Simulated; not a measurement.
# Magnetic state of EuCuSb from several starts

Aim: find out whether EuCuSb carries moments, and which collinear order costs least.

Method: PBEsol with U = 6 eV on Eu f; plane-wave spin-polarised DFT, collinear, default PAW files, self-consistent single point.

## Step 1: Starting point

It takes space group P6_3/mmc (No. 194, hexagonal). The conventional cell has a = 4.513 Å, b = 4.513 Å, c = 8.546 Å, α = 90.00°, β = 90.00°, γ = 120.00°. Nearest to Eu lie 6 Cu at 3.37 Å and 6 Sb at 3.37 Å. Nearest to Cu lie 3 Sb at 2.61 Å and 6 Eu at 3.37 Å. Nearest to Sb lie 3 Cu at 2.61 Å and 6 Eu at 3.37 Å. Farther neighbours are not listed.

Structure file:

```cif
data_structure
_symmetry_space_group_name_H-M 'P6_3/mmc'
_symmetry_Int_Tables_number 194
_cell_length_a 4.5130
_cell_length_b 4.5130
_cell_length_c 8.5460
_cell_angle_alpha 90.000
_cell_angle_beta 90.000
_cell_angle_gamma 120.000
_cell_volume 150.74
loop_
_atom_site_label
_atom_site_type_symbol
_atom_site_symmetry_multiplicity
_atom_site_Wyckoff_symbol
_atom_site_fract_x
_atom_site_fract_y
_atom_site_fract_z
_atom_site_occupancy
Eu1 Eu 2 a 0.00000 0.00000 0.00000 1
Cu1 Cu 2 d 0.33333 0.66667 0.75000 1
Sb1 Sb 2 c 0.33333 0.66667 0.25000 1
```

## Step 2: Order 1, typed as ferro ++

The first start has every moment pointing the same way.

input.yaml

```yaml
crystal:
  lattice:
    - [4.513, 0.0, 0.0]
    - [-2.2565, 3.908373, 0.0]
    - [0.0, 0.0, 8.546]
  atoms:
    - { symbol: Eu, position: [0.0, 0.0, 0.0], spin: 7.0 }
    - { symbol: Eu, position: [0.0, 0.0, 0.5], spin: 7.0 }
    - { symbol: Cu, position: [0.33333333, 0.66666667, 0.75] }
    - { symbol: Cu, position: [0.66666667, 0.33333333, 0.25] }
    - { symbol: Sb, position: [0.33333333, 0.66666667, 0.25] }
    - { symbol: Sb, position: [0.66666667, 0.33333333, 0.75] }
magnetization:
  spin_polarized: true
kpoints:
  mp_grid: { grid: [10, 10, 6] }
hamiltonian:
  xc: pbesol
  hubbard: { sites: [{ species: Eu, l: f, u_eff: 6.0 }] }
scf:
  occupations: { method: fermi_dirac, width: 0.05 }
  lower_state_search: "off"
checkpoint:
  write: ground.run
  compress: false
  write_wavefunctions: false
  write_every: 100000
output:
  write_density: true
  write_potential: true
  elf: true
  volumetric_format: npy
```

On the command line:

```
> dft run input.yaml --threads 8 --pin off --max-ram 15360MiB --backend cpu --events-out ev --progress --plain --runs-dir out
```

Numbers of over 12 decimals in the logs are rounded to 6 here.

Output:

```text
Eu: projections on atomic orbitals take those of the free atom [Kr 4d10] 4f7 5s2 5p6 5d0 6s2, of charge +0.00 (hamiltonian.pseudopotentials.projection_atoms); the dataset's partial waves leave at most 1.0e-3 of an orbital's norm unspanned inside its sphere
Cu: projections on atomic orbitals take those of the free atom [Ne] 3s2 3p6 3d10 4s1, of charge +0.00 (hamiltonian.pseudopotentials.projection_atoms); the dataset's partial waves leave at most 2.0e-6 of an orbital's norm unspanned inside its sphere
Sb: projections on atomic orbitals take those of the free atom [Kr] 4d10 5s2 5p3, of charge +0.00 (hamiltonian.pseudopotentials.projection_atoms); the dataset's partial waves leave at most 3.6e-6 of an orbital's norm unspanned inside its sphere
Engine: dft, aarch64-unknown-linux-gnu
Pseudopotentials: kind: paw
Pseudopotential: Eu, paw, valence charge 17, recommended cutoff 420 eV (normal), Eu.paw
Pseudopotential: Cu, paw, valence charge 19, recommended cutoff 420 eV (normal), Cu.paw
Pseudopotential: Sb, paw, valence charge 15, recommended cutoff 420 eV (normal), Sb.paw
Functional definition: PBEsol
  exchange = pbesol_x
  correlation = pbesol_c
Crystal: 6 atoms, lattice volume = 150.739 Å³
Basis set: ecut = 420 eV, 2975 PW (Γ)
Bands: 70, of which v1, the nominal top of the filled ones, is band 51 counted from 1 (50 counted from 0)
Symmetry: 24 space group operations
Space group: P63/mmc (ITA 194), of the structure as read, at distance tolerance 5.3e-5 Å
Magnetic group: BNS 194.263 (UNI 1493), of the structure as read, at distance tolerance 5.3e-5 Å
k-points: 56 of 600
Non-local potential: Eu, projectors of the file, l = 0: 3, l = 1: 2, l = 2: 2, l = 3: 3
Non-local potential: Cu, projectors of the file, l = 0: 3, l = 1: 2, l = 2: 3, l = 3: 1
Non-local potential: Sb, projectors of the file, l = 0: 2, l = 1: 2, l = 2: 2, l = 3: 2
PAW form: soft (Blöchl's): semilocal exchange-correlation on the pseudo side does not see the compensation charge
PAW frozen core: Eu, regenerated for the run's functional, and the local potential with it (the file was generated under x = pbe(κ = 0.804, μ = 0.219515), c = pbe(β = 0.066725))
PAW frozen core: Cu, regenerated for the run's functional, and the local potential with it (the file was generated under x = pbe(κ = 0.804, μ = 0.219515), c = pbe(β = 0.066725))
PAW frozen core: Sb, regenerated for the run's functional, and the local potential with it (the file was generated under x = pbe(κ = 0.804, μ = 0.219515), c = pbe(β = 0.066725))
PAW one-centre angular grid: Eu, 590 points (default); XC on 64 Gauss nodes
PAW one-centre angular grid: Cu, 590 points (default); XC on 64 Gauss nodes
PAW one-centre angular grid: Sb, 590 points (default); XC on 64 Gauss nodes
Initial density: superposition of atomic densities (chi_scale 0.1, normalization cell)
Starting moments: Σ|m| = 14 μB on 2 of 6 sites
Initial wavefunctions: pseudopotential atomic-orbital guess
Functional: x = pbesol(κ = 0.804, μ = 0.123457), c = pbesol(β = 0.046)
SCF iter   1: F=—  HF=-43326.876324 eV  |F-HF|=—  |Δ(HF+E_count)|=         —  Δρ=2.66e-1 (↑2.66e-1 ↓2.02e-1)  dr2=6.54e1  dr2_m=5.92e1  M=14.878 μB ∫|m|=15.982 μB  β_m=1.00  ethr=3.10e-3  ⟨swp⟩=6.1  Hψ=28055  notcnv=0
preconditioner: auto → Kerker (q_TF=auto, 2.556 Å⁻¹)  [metal: Δε(μ)=0.004 eV  Ē_g=9.832 eV  σ=0.050 eV  W_gap=0.02  n_scr=36 (ndim 8)  ℏωp=23.8 eV  f_vac=0.000  D(μ)=4.69/eV (n_scr^D=36)]
spin=Collinear: Kerker preconditioning applied to the charge; magnetization (m = ρ↑ − ρ↓) channel mixes plain (no charge-response kernel on spin).
SCF iter   2: F=—  HF=-43309.715811 eV  |F-HF|=—  |Δ(HF+E_count)|=    1.72e1  Δρ=7.41e-2 (↑7.41e-2 ↓4.25e-2)  dr2=8.01e0  dr2_m=1.38e0  M=14.032 μB ∫|m|=14.569 μB  β_m=1.00  ethr=3.10e-3  ⟨swp⟩=4.0  Hψ=21676  notcnv=0  defer=792
SCF iter   3: F=—  HF=-43316.990921 eV  |F-HF|=—  |Δ(HF+E_count)|=    7.28e0  Δρ=2.20e-2 (↑2.20e-2 ↓1.00e-2)  dr2=1.16e0  dr2_m=9.63e-2  M=14.032 μB ∫|m|=14.435 μB  β_m=1.00  ethr=3.10e-3  ⟨swp⟩=2.7  Hψ=16676  notcnv=0  defer=838
SCF iter   4: F=—  HF=-43319.918724 eV  |F-HF|=—  |Δ(HF+E_count)|=    2.93e0  Δρ=2.05e-2 (↑2.05e-2 ↓1.85e-2)  dr2=1.50e0  dr2_m=2.09e-2  M=14.037 μB ∫|m|=14.394 μB  β_m=1.00  ethr=1.14e-3  ⟨swp⟩=3.7  Hψ=17501  notcnv=0  defer=793
SCF iter   5: F=—  HF=-43323.986746 eV  |F-HF|=—  |Δ(HF+E_count)|=    4.07e0  Δρ=4.87e-3 (↑4.87e-3 ↓3.80e-3)  dr2=1.26e-1  dr2_m=2.24e-3  M=14.029 μB ∫|m|=14.365 μB  β_m=0.30  ethr=1.14e-3  ⟨swp⟩=2.5  Hψ=13146  notcnv=0  defer=793
Mixer restart at iter 5: flushing history
spin-set hold released at iteration 5 (site moments contracting): the magnetisation degrees of freedom join the quasi-Newton model from the next iteration; the mixer history was flushed
SCF iter   6: F=—  HF=-43325.218655 eV  |F-HF|=—  |Δ(HF+E_count)|=    1.23e0  Δρ=4.12e-3 (↑4.12e-3 ↓4.10e-3)  dr2=1.01e-1  dr2_m=3.02e-3  M=14.029 μB ∫|m|=14.352 μB  β_m=0.65  ethr=1.23e-4  ⟨swp⟩=2.1  Hψ=14481  notcnv=0  defer=792
SCF iter   7: F=—  HF=-43326.377117 eV  |F-HF|=—  |Δ(HF+E_count)|=    1.16e0  Δρ=4.71e-3 (↑4.71e-3 ↓2.51e-3)  dr2=2.77e-2  dr2_m=9.65e-3  M=14.029 μB ∫|m|=14.317 μB  β_m=0.60  ethr=9.88e-5  ⟨swp⟩=3.6  Hψ=14665  notcnv=0  defer=792
SCF iter   8: F=—  HF=-43326.372139 eV  |F-HF|=—  |Δ(HF+E_count)|=   4.98e-3  Δρ=2.60e-3 (↑2.60e-3 ↓2.18e-3)  dr2=2.31e-2  dr2_m=1.30e-3  M=14.028 μB ∫|m|=14.319 μB  β_m=0.63  ethr=2.72e-5  ⟨swp⟩=2.4  Hψ=15017  notcnv=0  defer=795
SCF iter   9: F=—  HF=-43326.372218 eV  |F-HF|=—  |Δ(HF+E_count)|=   7.95e-5  Δρ=1.24e-3 (↑1.24e-3 ↓1.16e-3)  dr2=7.48e-3  dr2_m=4.44e-5  M=14.030 μB ∫|m|=14.329 μB  β_m=0.53  ethr=2.26e-5  ⟨swp⟩=2.3  Hψ=12966  notcnv=0  defer=792
SCF iter  10: F=—  HF=-43326.370371 eV  |F-HF|=—  |Δ(HF+E_count)|=   1.85e-3  Δρ=5.35e-4 (↑5.35e-4 ↓5.25e-4)  dr2=1.79e-3  dr2_m=7.75e-6  M=14.030 μB ∫|m|=14.327 μB  β_m=0.76  ethr=7.34e-6  ⟨swp⟩=2.5  Hψ=13086  notcnv=0  defer=776
SCF iter  11: F=—  HF=-43326.370139 eV  |F-HF|=—  |Δ(HF+E_count)|=   2.32e-4  Δρ=2.42e-4 (↑2.42e-4 ↓2.19e-4)  dr2=3.54e-4  dr2_m=2.34e-6  M=14.030 μB ∫|m|=14.329 μB  β_m=0.88  ethr=1.75e-6  ⟨swp⟩=2.1  Hψ=10651  notcnv=0  defer=776
SCF iter  12: F=—  HF=-43326.370081 eV  |F-HF|=—  |Δ(HF+E_count)|=   5.83e-5  Δρ=1.03e-4 (↑1.03e-4 ↓1.03e-4)  dr2=6.66e-5  dr2_m=3.28e-8  M=14.030 μB ∫|m|=14.329 μB  β_m=0.94  ethr=3.47e-7  ⟨swp⟩=2.0  Hψ=10355  notcnv=0  defer=776
SCF iter  13: F=—  HF=-43326.370033 eV  |F-HF|=—  |Δ(HF+E_count)|=   4.74e-5  Δρ=1.47e-5 (↑1.25e-5 ↓1.47e-5)  dr2=2.90e-6  dr2_m=1.31e-8  M=14.030 μB ∫|m|=14.330 μB  β_m=0.97  ethr=6.53e-8  ⟨swp⟩=2.0  Hψ=9733  notcnv=0  defer=771
SCF iter  14: F=—  HF=-43326.370032 eV  |F-HF|=—  |Δ(HF+E_count)|=   9.26e-7  Δρ=8.00e-6 (↑8.00e-6 ↓6.93e-6)  dr2=4.41e-7  dr2_m=7.21e-9  M=14.030 μB ∫|m|=14.330 μB  β_m=0.99  ethr=2.85e-9  ⟨swp⟩=2.0  Hψ=11397  notcnv=0  defer=771
SCF iter  15: F=-43326.370032 eV  HF=-43326.370032 eV  |F-HF|=3.35e-8  |Δ(HF+E_count)|=   6.35e-8  Δρ=4.08e-6 (↑4.08e-6 ↓3.42e-6)  dr2=7.09e-8  dr2_m=7.82e-10  M=14.030 μB ∫|m|=14.330 μB  ethr=9.80e-11  ⟨swp⟩=12.7  Hψ=39192  notcnv=0
SCF 1 converged in 15 iterations: F = -43326.370032 eV  dr2 = 7.09e-8
  greatest PAW one-centre occupation: 1.000 electrons in one spin orbital (limit 2), on the Eu atom at site 0 (counted from 0), in its partial waves of l = 0
SCF converged after 15 iterations
Magnetization: 14.0300 μB (58.0150 up, 43.9850 down)
Absolute magnetization: 14.3318 μB (∫|ρ↑−ρ↓|, with the PAW one-centre terms)
Spin contamination: 0.0325 ħ² per cell (⟨S²⟩ above its minimum at these occupations)
Per-site moments (μB) at R_I (Å): [(6.932204, 1.389928), (6.932204, 1.389928), (-0.018553, 1.074803), (-0.018553, 1.074803), (-0.034122, 1.074803), (-0.034122, 1.074803)]
Free energy (F): -43326.370032 eV
Harris-Foulkes:  -43326.370032 eV  (|F-HF|=3.35e-8)
Internal energy: -43326.364729 eV  (E = F + TS)
E sigma→0 (E₀):  -43326.367381 eV
Entropy (-TS):   -0.005303 eV (-0.884 meV/atom)
Fermi energy:    11.605221 eV
--- Per-component energies (eV) ---
  E_band       = -1211.262323
  E_kinetic    = 1719.531270
  E_local      = -17514.854424  (includes V_loc(G=0)·N_el)
  E_nonlocal   = 2488.309910
  E_hartree    = 7665.974422
  E_xc         = -802.250482
  E_vxc        = -825.549644  (∫ρ·V_xc dr)
  E_hubbard    = 0.224402  (on-site DFT+U / exact-exchange correction)
  E_vhub       = -41.451735  (the Hubbard potential's part of the band-sum identity)
  E_paw        = -24846.993306  (= ΣΔE_a)
  E_vpaw       = -2369.164500  (= ΣTr[D̂ρ^β])
  E_aug_tail   = 0.000531  (compensation charges beyond the density's cutoff)
  E_ewald      = -12038.556832
  E_core_change = 2.249781  (= ΣΔE_core)
  E_smearing   = -0.005303  (= −TS)
  E_closure    = -0.000000  (closes the sum)
  Σ components = -43326.370032   (vs F -43326.370032, Δ=0.00e0)
--- Band table (eV; the first three rows and the last of 112) ---
  k-point 0 ↑: bands = [... 47 lower, 9.4584, 9.4584, 9.4694, 9.4708, 9.5045, 9.5045, 10.8570, 10.8570, ... 15 higher]
  k-point 1 ↑: bands = [... 47 lower, 9.4573, 9.4630, 9.4695, 9.4707, 9.4842, 9.4842, 10.6832, 10.9192, ... 15 higher]
  k-point 2 ↑: bands = [... 47 lower, 9.4482, 9.4555, 9.4555, 9.4698, 9.4705, 9.5225, 10.0932, 11.0947, ... 15 higher]
  k-point 55 ↓: bands = [... 47 lower, 15.1920, 15.6836, 15.6836, 16.2369, 16.2369, 16.5491, 16.5491, 17.0810, ... 15 higher]
Occupation matrices written to <dir>
```

It took 19 s on 8 threads of Arm Neoverse V1, shared host; peak memory 1.5 GiB.

Site moment by atom:

| atom | site moment (μB) |
| --- | --- |
| Eu1 | 6.93 |
| Eu2 | 6.93 |
| Cu3 | -0.02 |
| Cu4 | -0.02 |
| Sb5 | -0.03 |
| Sb6 | -0.03 |

The run ends ferromagnetic, with moments up to 6.93 μB.

Spin density in the ac plane at fractional y = 0.333, with atoms of Cu and Sb within 0.2 Å of it.

Ten even steps from '0' (-4.78 × 1e-2 e/Å³) to '9' (2.51 × 1e-2 e/Å³), each cell a mean:
```
89998776666677
78887766666667
77777666555666
67776665555566
66666655666556
66666656666656
66666655666656
66766665555556
77777665555566
77887766656667
88988776666677
89998777666677
89998777666777
78887777666777
77777766666667
66666666666666
66666666545666
66666666402666
66666666423666
66666666666666
77777666666666
77877777666677
88988777666777
89998777666777
```
Columns run along a (4.5 Å), rows up along c (8.5 Å). Atoms in or near the plane, at fractional coordinates: Cu at (0.67, 0.25), Sb at (0.67, 0.75).

Valence density in the ac plane at fractional y = 0.333, with atoms of Cu and Sb within 0.2 Å of it. It is the smooth field of the valence electrons, not physical close to the nuclei.

Ten steps, logarithmic in the rise over the least value, from '0' (0 e/Å³) to '9' (47 e/Å³), each cell a mean:
```
00000000000000
00000000000000
00000000111000
00000001222110
00000012465310
00000013687421
00000013576310
00000011343210
00000001111100
00000000000000
00000000000000
00000000000000
00000000000000
00000000000000
00000000000000
00000001222100
00000002576310
00000013898410
00000013798410
00000001343100
00000000011000
00000000000000
00000000000000
00000000000000
```
Columns run along a (4.5 Å), rows up along c (8.5 Å). Atoms in or near the plane, at fractional coordinates: Cu at (0.67, 0.25), Sb at (0.67, 0.75).

ELF in the ac plane at fractional y = 0.333, with atoms of Cu and Sb within 0.2 Å of it. It is the smooth field of the valence electrons, not physical close to the nuclei.

Ten even steps from '0' (0.00) to '9' (0.82), each cell a mean:
```
01110013455320
10000146777642
21111467666764
42223665433466
53334653101346
53334642000146
53334653000246
43234664322456
31112566545665
10001257777763
01110024666521
01110001233210
01110001111100
11111111111111
22222222222222
45555422222223
56666422354223
66566422697323
66666422586223
55555422232224
33333322222223
11111122222221
01110011111110
01110001121100
```
Columns run along a (4.5 Å), rows up along c (8.5 Å). Atoms in or near the plane, at fractional coordinates: Cu at (0.67, 0.25), Sb at (0.67, 0.75).

## Step 3: Start 2: antiferro q=(0,0,1/2) +−+−

Wavevectors q are in fractions of the reciprocal vectors of the first cell as typed.

Opposed moments come next; the k mesh has the same density, so that energies compare.

This order needs a doubled cell of 12 atoms.

input.yaml, the sections that differ from step 2:

```yaml
crystal:
  lattice:
    - [4.513, 0.0, 0.0]
    - [-2.2565, 3.908373, 0.0]
    - [0.0, 0.0, 17.092]
  atoms:
    - { symbol: Eu, position: [0.0, 0.0, 0.0], spin: 7.0 }
    - { symbol: Eu, position: [0.0, 0.0, 0.5], spin: -7.0 }
    - { symbol: Eu, position: [0.0, 0.0, 0.25], spin: 7.0 }
    - { symbol: Eu, position: [0.0, 0.0, 0.75], spin: -7.0 }
    - { symbol: Cu, position: [0.33333333, 0.66666667, 0.375] }
    - { symbol: Cu, position: [0.33333333, 0.66666667, 0.875] }
    - { symbol: Cu, position: [0.66666667, 0.33333333, 0.125] }
    - { symbol: Cu, position: [0.66666667, 0.33333333, 0.625] }
    - { symbol: Sb, position: [0.33333333, 0.66666667, 0.125] }
    - { symbol: Sb, position: [0.33333333, 0.66666667, 0.625] }
    - { symbol: Sb, position: [0.66666667, 0.33333333, 0.375] }
    - { symbol: Sb, position: [0.66666667, 0.33333333, 0.875] }
kpoints:
  mp_grid: { grid: [10, 10, 3] }
# magnetization, hamiltonian, scf, checkpoint: as in step 2
# output: removed
```

Output:

```text
[...]
Crystal: 12 atoms, lattice volume = 301.477 Å³
Basis set: ecut = 420 eV, 5907 PW (Γ)
Bands: 140, of which v1, the nominal top of the filled ones, is band 102 counted from 1 (101 counted from 0)
Symmetry: 12 space group operations
[...]
k-points: 28 of 300 (time reversal used)
[...]
Starting moments: Σ|m| = 28 μB on 4 of 12 sites
Starting magnetic order: antiferromagnet; a translation exchanges its spin sublattices: spin-degenerate at every k-point
[...]
SCF iter   1: F=—  HF=-86653.713543 eV  |F-HF|=—  |Δ(HF+E_count)|=         —  Δρ=2.36e-1 (↑2.36e-1 ↓2.36e-1)  dr2=1.28e2  dr2_m=1.18e2  M=0.000 μB ∫|m|=31.259 μB  β_m=1.00  ethr=3.10e-3  ⟨swp⟩=6.0  Hψ=14443  notcnv=0  defer=5
[...]
SCF iter  17: F=-86652.742085 eV  HF=-86652.742085 eV  |F-HF|=1.66e-8  |Δ(HF+E_count)|=   3.60e-8  Δρ=1.18e-6 (↑1.18e-6 ↓1.18e-6)  dr2=2.22e-8  dr2_m=7.68e-10  M=0.000 μB ∫|m|=28.687 μB  ethr=4.90e-11  ⟨swp⟩=15.2  Hψ=23418  notcnv=0
SCF 1 converged in 17 iterations: F = -86652.742085 eV  dr2 = 2.22e-8
[...]
SCF converged after 17 iterations
Magnetization: 0.0000 μB (102.0000 up, 102.0000 down)
Absolute magnetization: 28.7026 μB (∫|ρ↑−ρ↓|, with the PAW one-centre terms)
[...]
Per-site moments (μB) at R_I (Å): [(6.940303, 1.389928), (-6.940303, 1.389928), (6.940303, 1.389928), (-6.940303, 1.389928), (-4.081902384539154e-16, 1.074803), (6.465066346389071e-16, 1.074803), (-0.016037, 1.074803), (0.016037, 1.074803), (-0.030020, 1.074803), (0.030020, 1.074803), (-6.872996586946872e-16, 1.074803), (1.9346804356080741e-16, 1.074803)]
Free energy (F): -86652.742085 eV
[...]
Internal energy: -86652.732027 eV  (E = F + TS)
E sigma→0 (E₀):  -86652.737056 eV
Entropy (-TS):   -0.010058 eV (-0.838 meV/atom)
Fermi energy:    11.630971 eV
[...]
Occupation matrices written to <dir>
```

Elapsed: 41 s, on 8 threads; peak memory 3.1 GiB; 5.3 min of CPU time.

Site moment by atom:

```
atom  site moment (μB)
 Eu1              6.94
 Eu2             -6.94
 Eu3              6.94
 Eu4             -6.94
 Cu5              0.00
 Cu6              0.00
 Cu7             -0.02
 Cu8              0.02
 Sb9             -0.03
Sb10              0.03
Sb11              0.00
Sb12              0.00
```

The run ends antiferromagnetic, with moments up to 6.94 μB, 0.168 meV an atom below the first run in free energy.

## Step 4: Order 3, typed as antiferro +−

The density is converged from the given moments; the state reached depends on that start.

input.yaml, the sections that differ from step 3:

```yaml
crystal:
  lattice:
    - [4.513, 0.0, 0.0]
    - [-2.2565, 3.908373, 0.0]
    - [0.0, 0.0, 8.546]
  atoms:
    - { symbol: Eu, position: [0.0, 0.0, 0.0], spin: 7.0 }
    - { symbol: Eu, position: [0.0, 0.0, 0.5], spin: -7.0 }
    - { symbol: Cu, position: [0.33333333, 0.66666667, 0.75] }
    - { symbol: Cu, position: [0.66666667, 0.33333333, 0.25] }
    - { symbol: Sb, position: [0.33333333, 0.66666667, 0.25] }
    - { symbol: Sb, position: [0.66666667, 0.33333333, 0.75] }
kpoints:
  mp_grid: { grid: [10, 10, 6] }
# magnetization, hamiltonian, scf, checkpoint: as in step 3
```

Output:

```text
[...]
Crystal: 6 atoms, lattice volume = 150.739 Å³
Basis set: ecut = 420 eV, 2975 PW (Γ)
Bands: 70, of which v1, the nominal top of the filled ones, is band 51 counted from 1 (50 counted from 0)
Symmetry: 12 space group operations
[...]
k-points: 72 of 600
[...]
Starting moments: Σ|m| = 14 μB on 2 of 6 sites
[...]
Per-site moments (μB) at R_I (Å): [(6.943937, 1.389928), (-6.943936, 1.389928), (-5.395299345102077e-8, 1.074803), (-5.395299314967077e-8, 1.074803), (-2.9048375915218018e-8, 1.074803), (-2.9048375879749787e-8, 1.074803)]
Free energy (F): -43326.369840 eV
[...]
Internal energy: -43326.365100 eV  (E = F + TS)
E sigma→0 (E₀):  -43326.367470 eV
Entropy (-TS):   -0.004740 eV (-0.790 meV/atom)
Fermi energy:    11.668649 eV
[...]
Occupation matrices written to <dir>
[key lines of the parts left out:]
SCF converged after 19 iterations
Magnetization: 0.0000 μB (51.0000 up, 51.0000 down)
```

Elapsed: 24 s, on 8 threads; peak memory 1.7 GiB; 3.1 min of CPU time.

Site moment by atom:

```csv
atom,site moment (μB)
Eu1,6.94
Eu2,-6.94
Cu3,0.00
Cu4,0.00
Sb5,0.00
Sb6,0.00
```

The run ends antiferromagnetic, with moments up to 6.94 μB.

[end of part 1 of 2]

[Logs and program files are shortened in this print: banners, set-up blocks, solver, clock and traceback lines can be left out without a mark of their own.]

[Logs are printed without paths, hosts, clocks, repeated set-up lines and the standing remarks that a program may print on its own settings, such as how far it seeks lower states.]

[Hosts, paths, dates, database ids (printed as entryN), source tags and the programs' standing remarks are cut or masked in the printed files.]

[Where a cell is said to come from a database of computed structures, the database is the Materials Project.]
